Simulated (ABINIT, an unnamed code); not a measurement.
# K2PtC2 (P-3m1): G0W0 with ABINIT, start to end, part 2 of 2

How does a plane-wave GW calculation on K2PtC2 (P-3m1) run from the first input to the gap?

ABINIT 10.8.3; LDA and many-body steps on it, plane waves. Known limits of the many-body steps: not at the basis limit; mesh may overstate the screening; no spin polarisation; d states lean on the start; no spin-orbit coupling; coarse k mesh.

So far. Step 2 (Ground state): The gap is indirect, with the least direct gap 0.04 eV higher. Step 3 (Empty states on the mesh, 3×3×2 mesh, 88 bands): On this mesh the gap is 1.142 eV. The earlier step found 0.823 eV, so this mesh misses an edge.

**4. Screening, 3×3×2 mesh, 80 bands, screening to 98 eV**

The RPA dielectric matrix is built and inverted for each q.

This step: RPA screening on LDA, plane waves, norm-conserving pseudopotentials.

run.abi reads:

```
acell 3*1.0 Angstrom
rprim 
  5.138339320813 -0.000000000003 0.000000000000
  -2.569169660404 4.449932385090 0.000000000000
  0.000000000000 0.000000000000 5.194543300000
ntypat 3
znucl 19 78 6
natom 5
typat 1 1 2 3 3
xred 
  0.333333333333 0.666666666667 0.778237730000
  0.666666666667 0.333333333333 0.221762270000
  0.000000000000 0.000000000000 0.500000000000
  0.000000000000 0.000000000000 0.877886530000
  0.000000000000 0.000000000000 0.122113470000
pp_dirpath "pseudos"
pseudos "K.upf, Pt.upf, C.upf"
ecut 37
ngkpt 3 3 2
nshiftk 1
shiftk 0 0 0
kptopt 1
chksymbreak 0
istwfk *1
occopt 1
irdwfk 1
optdriver 3
nband 80
ecuteps 3.6
inclvkb 2
awtr 1
symchi 1
indata_prefix "in"
outdata_prefix "out"
tmpdata_prefix "tmp"
```

On the command line:

```sh
$ OMP_NUM_THREADS=1 mpirun -n 4 abinit run.abi > log
```

Numbers of over 12 decimals in the logs are rounded to 6 here.

The program printed:

```text
.Version 10.8.3 of ABINIT. v10.8.2 released Aug 2026.

 Symmetries : space group P-3 m 1 (#164); Bravais hP (primitive hexag.)
[... echo of the input left out ...]
== DATASET  1 ==================================================================
-   mpi_nproc: 4, omp_nthreads: 1 (-1 if OMP is not activated)

--- !DatasetInfo
iteration_state: {dtset: 1, }
dimensions: {natom: 5, nkpt: 6, mband: 80, nsppol: 1, nspinor: 1, nspden: 1, mpw: 8625, }
cutoff_energies: {ecut:  37.0, pawecutdg:  -1.0, }
electrons: {nelect:   4.40000000E+01, charge:   0.00000000E+00, occopt:   1.00000000E+00, tsmear:   1.00000000E-02, }

 SCREENING: Calculation of the susceptibility and dielectric matrices

 Based on a program developped by R.W. Godby, V. Olevano, G. Onida, and L. Reining.
 Incorporated in ABINIT by V. Olevano, G.-M. Rignanese, and M. Torrent.
.Using double precision arithmetic ; gwpc =  8

[... cell and pseudopotentials left out ...]
--------------------------------------------------------------------------------

 ==== K-mesh for the wavefunctions ====
 Number of points in the irreducible wedge :     6
[... list of points left out ...]
 Together with 12 symmetry operations and time-reversal symmetry
 yields    18 points in the full Brillouin Zone.

 ==== Q-mesh for the screening function ====
 Number of points in the irreducible wedge :     6
[... list of points left out ...]
 Together with 12 symmetry operations and time-reversal symmetry
 yields    18 points in the full Brillouin Zone.

 setmesh: FFT mesh size selected  =    32x   32x   36
          total number of points  =        36864

 vcoul_init : cutoff-mode = AUXILIARY_FUNCTION
 q-points for optical limit:   1
     1)      0.000010    0.000020    0.000030

- screening: taking advantage of time-reversal symmetry
- Maximum band index for partially occupied states nbvw = 22
- Remaining bands to be divided among processors   nbcw = 58
- Number of bands treated by each node ~14

 Number of electrons calculated from density =   44.0000; Expected =   44.0000
 average of density, n =  0.054895
 r_s =    1.6323
 omega_plasma =   22.6007 [eV]

 calculating chi0 at frequencies [eV] :
  1    0.000000E+00    0.000000E+00
  2    0.000000E+00    2.260070E+01

--------------------------------------------------------------------------------
  q-point number  1        q = ( 0.000000, 0.000000, 0.000000) [r.l.u.]
--------------------------------------------------------------------------------
[... chi0 elements left out ...]
 For q-point:  0.000010 0.000020 0.000030
  dielectric constant =  28.7097
  dielectric constant without local fields =  35.6690

  Average fulfillment of the sum rule on Im[epsilon] for q-point    1 :     44.31  [%]
[... wings left out ...]
  q-point number  2        q = ( 0.333333, 0.000000, 0.000000) [r.l.u.]
--------------------------------------------------------------------------------
[... chi0 elements left out ...]
  Average fulfillment of the sum rule on Im[epsilon] for q-point    2 :     54.25  [%]

 [... 4 further q-points ...]
```

Numbers from this step:

```
ε∞ with local fields, on this mesh, along the program's q direction : 28.71
the same without local fields                                       : 35.67
plasma frequency                                                    : 22.60 eV
plane waves in the screening matrix                                 : 255
```

Local fields lower ε∞ by 20 %. On a Γ-centred mesh this coarse the value itself is usually too large, while a short band sum pulls it down.

**5. Self-energy, 3×3×2 mesh, 80 bands, screening to 98 eV**

The self-energy is evaluated for the states that the input lists, and the levels follow from it, in one-shot runs by the linearised quasiparticle equation.

This step: G0W0 on LDA, plane waves, norm-conserving pseudopotentials.

run.abi, as its differences from that of step 4:

```diff
@@ -26,8 +26,19 @@
 irdwfk 1
-optdriver 3
+optdriver 4
 nband 80
+gwcalctyp 0
+ecutsigx 37
+symsigma 1
+nkptgw 3
+kptgw 
+  0.0000000000 0.0000000000 0.5000000000
+  0.3333333333 0.0000000000 0.5000000000
+  0.0000000000 0.0000000000 0.0000000000
+bdgw 
+  21 24
+  21 24
+  21 24
 ecuteps 3.6
-inclvkb 2
-awtr 1
-symchi 1
+irdscr 1
+ppmodel 1
 indata_prefix "in"
```

The program printed:

```text
.Version 10.8.3 of ABINIT. v10.8.2 released Aug 2026.

 Symmetries : space group P-3 m 1 (#164); Bravais hP (primitive hexag.)
[... echo of the input left out ...]
== DATASET  1 ==================================================================
-   mpi_nproc: 4, omp_nthreads: 1 (-1 if OMP is not activated)

--- !DatasetInfo
iteration_state: {dtset: 1, }
dimensions: {natom: 5, nkpt: 6, mband: 80, nsppol: 1, nspinor: 1, nspden: 1, mpw: 8625, }
cutoff_energies: {ecut:  37.0, pawecutdg:  -1.0, }
electrons: {nelect:   4.40000000E+01, charge:   0.00000000E+00, occopt:   1.00000000E+00, tsmear:   1.00000000E-02, }

 SIGMA: Calculation of the GW corrections

 Based on a program developped by R.W. Godby, V. Olevano, G. Onida, and L. Reining.
 Incorporated in ABINIT by V. Olevano, G.-M. Rignanese, and M. Torrent.
.Using double precision arithmetic ; gwpc =  8

[... cell and pseudopotentials left out ...]
--------------------------------------------------------------------------------

 ==== K-mesh for the wavefunctions ====
 Number of points in the irreducible wedge :     6
[... list of points left out ...]
 Together with 12 symmetry operations and time-reversal symmetry
 yields    18 points in the full Brillouin Zone.

 ==== Q-mesh for screening function ====
 Number of points in the irreducible wedge :     6
[... list of points left out ...]
 Together with 12 symmetry operations and time-reversal symmetry
 yields    18 points in the full Brillouin Zone.

 vcoul_init : cutoff-mode = AUXILIARY_FUNCTION
 q-points for optical limit:   1
     1)      0.000010    0.000020    0.000030
 setmesh: FFT mesh size selected  =    48x   48x   54
          total number of points  =       124416

 Number of electrons calculated from density =   44.0000; Expected =   44.0000
 average of density, n =  0.054895
 r_s =    1.6323
 omega_plasma =   22.6007 [eV]

 === KS Band Gaps ===
  >>>> For spin  1
   Minimum direct gap =   1.1707 [eV], located at k-point      :   0.3333  0.0000  0.5000
   Fundamental gap    =   1.1416 [eV], Top of valence bands at :   0.0000  0.0000  0.5000
                                       Bottom of conduction at :   0.3333  0.0000  0.5000
 SIGMA fundamental parameters:
 PLASMON POLE MODEL  1
 number of plane-waves for SigmaX                 8589
 number of plane-waves for SigmaC and W            255
 number of plane-waves for wavefunctions          8589
 number of bands                                    80
 number of independent spin polarizations            1
 number of spinorial components                      1
 number of k-points in IBZ                           6
 number of q-points in IBZ                           6
 number of symmetry operations                      12
 number of k-points in BZ                           18
 number of q-points in BZ                           18
 number of frequencies for dSigma/dE                 9
 frequency step for dSigma/dE [eV]                0.25
 number of omega for Sigma on real axis              0
 max omega for Sigma on real axis  [eV]           0.00
 zcut for avoiding poles [eV]                     0.10

 EPSILON^-1 parameters (SCR file):
 dimension of the eps^-1 matrix on file            255
 dimension of the eps^-1 matrix used               255
 number of plane-waves for wavefunctions          8589
 number of bands                                    80
 number of q-points in IBZ                           6
 number of frequencies                               2
 number of real frequencies                          1
 number of imag frequencies                          1

 matrix elements of self-energy operator (all in [eV])

 Perturbative Calculation

--- !SelfEnergy_ee
iteration_state: {dtset: 1, }
kpoint     : [   0.000,    0.000,    0.500, ]
spin       : 1
KS_gap     :    2.019
QP_gap     :    3.126
Delta_QP_KS:    1.108
data: !SigmaeeData |
     Band     E0 <VxcDFT>   SigX SigC(E0)      Z dSigC/dE  Sig(E)    E-E0       E
       21   3.802 -18.380 -21.546   3.496   0.770  -0.299 -18.126   0.254   4.056
       22   3.802 -18.380 -21.546   3.496   0.770  -0.299 -18.126   0.254   4.056
       23   5.821 -11.100  -6.618  -2.779   0.799  -0.251  -9.739   1.362   7.183
       24   5.821 -11.100  -6.618  -2.779   0.799  -0.251  -9.739   1.362   7.183

--- !SelfEnergy_ee
iteration_state: {dtset: 1, }
kpoint     : [   0.333,    0.000,    0.500, ]
spin       : 1
KS_gap     :    1.171
QP_gap     :    1.916
Delta_QP_KS:    0.745
data: !SigmaeeData |
     Band     E0 <VxcDFT>   SigX SigC(E0)      Z dSigC/dE  Sig(E)    E-E0       E
       21   3.751 -18.317 -21.517   3.515   0.771  -0.297 -18.074   0.243   3.994
       22   3.773 -18.261 -21.416   3.474   0.770  -0.298 -18.015   0.246   4.019
       23   4.944 -10.041  -6.257  -2.555   0.807  -0.240  -9.049   0.991   5.935
       24   5.963 -11.183  -6.786  -2.764   0.798  -0.253  -9.880   1.303   7.267

--- !SelfEnergy_ee
iteration_state: {dtset: 1, }
kpoint     : [   0.000,    0.000,    0.000, ]
spin       : 1
KS_gap     :    4.930
QP_gap     :    5.712
Delta_QP_KS:    0.782
data: !SigmaeeData |
     Band     E0 <VxcDFT>   SigX SigC(E0)      Z dSigC/dE  Sig(E)    E-E0       E
       21   2.347 -19.266 -23.897   4.764   0.751  -0.331 -19.166   0.100   2.447
       22   2.347 -19.266 -23.897   4.764   0.751  -0.331 -19.166   0.100   2.447
       23   7.278  -9.570  -5.253  -3.242   0.820  -0.220  -8.689   0.881   8.159
       24   7.775  -7.757  -3.120  -3.464   0.825  -0.212  -6.790   0.967   8.742

== END DATASET(S) ==============================================================
================================================================================

 -outvars: echo values of variables after computation  --------
           etotal      0.0000000000E+00
            nband          80
             nkpt           6
          spgroup         164
 [... the other variables as echoed above ...]

 Calculation completed.
```

This step gave:

```
G0W0 gap on the points computed              : 1.879 eV
starting gap on the mesh                     : 1.142 eV
k of the valence top                         : 0, 0, 0.5
k of the conduction bottom                   : 0.3333, 0, 0.5
Z at the valence top                         : 0.77
Z at the conduction bottom                   : 0.807
least direct G0W0 gap on the computed points : 1.916 eV
```

The gap on the mesh goes from 1.14 eV to 1.88 eV, a correction of +0.74 eV. The start differs from the 0.82 eV found before because the two sample other k points.

Limits: finite bands, cutoff and mesh; no spin polarisation; d states lean on the start; no spin-orbit coupling; coarse k mesh. v1 is the top filled band, c1 the lowest empty one. The levels before and after the correction (eV, zero at the valence-band top of each column):

```
           conduction bottom  valence top
Kohn-Sham               1.14         0.00
     G0W0               1.88         0.00
```

```
                      level  energy (eV)
Kohn-Sham   (0 0 0.5) v2-v1        0.000
Kohn-Sham   (0 0 0.5) c1-c2        2.019
Kohn-Sham  (0.333 0 0.5) v2       -0.051
Kohn-Sham  (0.333 0 0.5) v1       -0.029
Kohn-Sham  (0.333 0 0.5) c1        1.142
Kohn-Sham  (0.333 0 0.5) c2        2.161
     G0W0   (0 0 0.5) v2-v1        0.000
     G0W0   (0 0 0.5) c1-c2        3.127
     G0W0  (0.333 0 0.5) v2       -0.062
     G0W0  (0.333 0 0.5) v1       -0.037
     G0W0  (0.333 0 0.5) c1        1.879
     G0W0  (0.333 0 0.5) c2        3.211
```

**7. Summary of results**

```
LDA gap                              : 0.82 eV, indirect (only 38 meV under the direct gap)
G0W0 gap on the mesh                 : 1.88 eV
G0W0 gap over the zone (rigid shift) : 1.56 eV
GW settings                          : 3×3×2 mesh, 80 bands, screening to 98 eV, Godby-Needs plasmon pole
known limits                         : not at the basis limit; mesh may overstate the screening; no spin polarisation; d states lean on the start; no spin-orbit coupling; coarse k mesh
```

**Reading.** G0W0 moves the gap on the mesh from 1.14 eV to 1.88 eV (+0.74 eV), with Z of 0.77 and 0.81 at the edges. The mesh misses the band edges by 0.32 eV in all; a rigid shift gives 1.56 eV for the zone. Local fields lower the RPA ε∞ on this mesh from 35.67 to 28.71; a Γ-centred mesh this coarse tends to raise both, most where the direct gap is narrow, while a short band sum lowers them. Only 3 of the mesh's irreducible points were corrected, so a valley elsewhere could overtake. The dearest step here is «ground state». Bands and cutoff are finite, so the gap is not at the basis limit. The miss can reach some tenths of an eV and take either sign; the mesh is an error of its own. In the G0W0 run levels were corrected at 3 k points alone, so a gap called «on the mesh» is the least over those, and an edge elsewhere would be missed. A denser mesh or path gives a starting gap of 0.82 eV: the GW mesh misses a band edge, so its gaps are not the fundamental one. The 3×3×2 mesh is coarse for this cell, which bears on the long-range parts of exchange and screening. The RPA ε∞ on this mesh reaches over 25; with a narrow direct gap a coarse mesh can overstate it, and the correction is then too small. The runs have no spin polarisation. For a closed low-spin shell that is the natural state; where a d or f shell is open it is a constraint, and the gap is then not the crystal's own. With d states at the gap, one-shot GW leans hard on its start. The many-body steps are scalar-relativistic: spin-orbit coupling is not in them.

[Paths, hosts, dates, memory and timing lines, banners, echoed tables and standing remarks are left out of the program output.]

[Logs are printed without paths, hosts, clocks, repeated set-up lines and the standing remarks that a program may print on its own settings, such as how far it seeks lower states.]

[Runs of the session that timed out or met a known fault of the program may be left out.]

[Hosts, paths, dates, database ids (printed as entryN), source tags and the programs' standing remarks are cut or masked in the printed files.]

[G0W0 gaps are taken among the corrected bands and points alone; a level outside them can change the order at an edge.]

[Where the unnamed code stands beside ABINIT at settings called matched, ABINIT's density can come from a denser mesh and the files from another edition; pairs whose starting gaps differed by over 0.03 eV were left out, so agreement reads better than it is.]
